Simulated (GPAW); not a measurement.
Two runs on TiO2 (Anatase).

```
Ti O
1.0
    -1.89210    1.89210    4.75730
     1.89210   -1.89210    4.75730
     1.89210    1.89210   -4.75730
Ti O
2 4
Direct
  0.00000 0.00000 0.00000
  0.75000 0.25000 0.50000
  0.20810 0.20810 0.00000
  0.95810 0.45810 0.50000
  0.54190 0.04190 0.50000
  0.79190 0.79190 0.00000
```

The cell and positions come from the Crystallography Open Database and are kept as given unless a step says otherwise.

The first (GPAW, G0W0 on LDA, PAW, 6×6×6 mesh, 81 bands, screening to 65 eV, Godby-Needs plasmon pole) moved the gap on the mesh from 2.07 eV to 4.01 eV.

What gap does the second give (GPAW, G0W0 with rALDA vertex on LDA, PAW, 6×6×6 mesh, 37 bands, screening to 39 eV, Godby-Needs plasmon pole)?

4.57 eV, that is +0.56 eV from the first. 

These stock PAW sets were not made for GW.

In the G0W0 with rALDA vertex run levels were corrected at 3 k points alone, so a gap called «on the mesh» is the least over those, and an edge elsewhere would be missed.

Wall times in the study that this comes from, which may hold more runs than are used here (GPAW, LDA, TiO2, 6 atoms, k-mesh 6×6×6, cutoff 600 eV), all on 4 MPI ranks of Intel Xeon Platinum 8488C (Sapphire Rapids), shared host:

| run | bands | screening cutoff | frequencies | wall time |
| --- | --- | --- | --- | --- |
| states at fixed density | 91 | – | – | 32 s |
| GW | 81 | 65 eV | plasmon pole | 14 min |
| GW | 37 | 39 eV | plasmon pole | 3.2 min |

Each time is that of one step. Some steps read the files of earlier runs, which need not all be listed here.

[Paths, hosts, dates, memory and timing lines, banners, echoed tables and standing remarks are left out of the program output.]

[Logs are printed without paths, hosts, clocks, repeated set-up lines and the standing remarks that a program may print on its own settings, such as how far it seeks lower states.]

[Runs of the session that timed out or met a known fault of the program may be left out.]

[Hosts, paths, dates, database ids (printed as entryN), source tags and the programs' standing remarks are cut or masked in the printed files.]
